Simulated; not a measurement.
In doubt: one-shot GW on d or f shells is unsure, so the values of those runs are not to be relied on.

Rows from a G0W0 calculation on Cu2SO4 (layers cut from the bulk crystal) (G0W0 on PBE, plane waves, PAW; 2×4×1 mesh, 561 empty bands, screening to 45 eV), in eV. Spin-orbit coupling is left out.

| row | Σx | Σc | Vxc | Z |
| --- | --- | --- | --- | --- |
| A | -41.26 | 5.75 | -34.26 | 0.70 |
| B | -20.17 | -2.46 | -23.83 | 0.77 |
| C | -18.81 | -3.03 | -23.19 | 0.75 |
| D | -17.17 | -2.81 | -21.26 | 0.77 |
| E | -40.81 | 5.50 | -34.11 | 0.70 |
| F | -42.15 | 6.03 | -34.87 | 0.68 |

**Question.** Which rows are filled states and which are empty ones, and how can one tell?

Filled: A, E and F. Empty: B, C and D. The sign of Σc tells: for a filled state bare exchange, which holds its interaction with itself, lies below Vxc (Σx − Vxc is -6.7 eV or lower here) and screening gives part back as a positive Σc. For an empty state Σx lies above Vxc (+3.7 eV or more) and the Coulomb hole leaves Σc negative.

Measured cost: 7.1 min on 4 threads of Arm Neoverse V1, shared host (G0W0, PBE, Cu2SO4, 14 atoms, k-mesh 2×4×1, cutoff 420 eV, 561 empty bands, screening cutoff 45 eV, contour deformation).

[Runs of the session that timed out or met a known fault of the program may be left out.]

[Cells called generated may have been cut or substituted from an entry of the Crystallography Open Database or the Materials Project.]

[Hosts, paths, dates, database ids (printed as entryN), source tags and the programs' standing remarks are cut or masked in the printed files.]
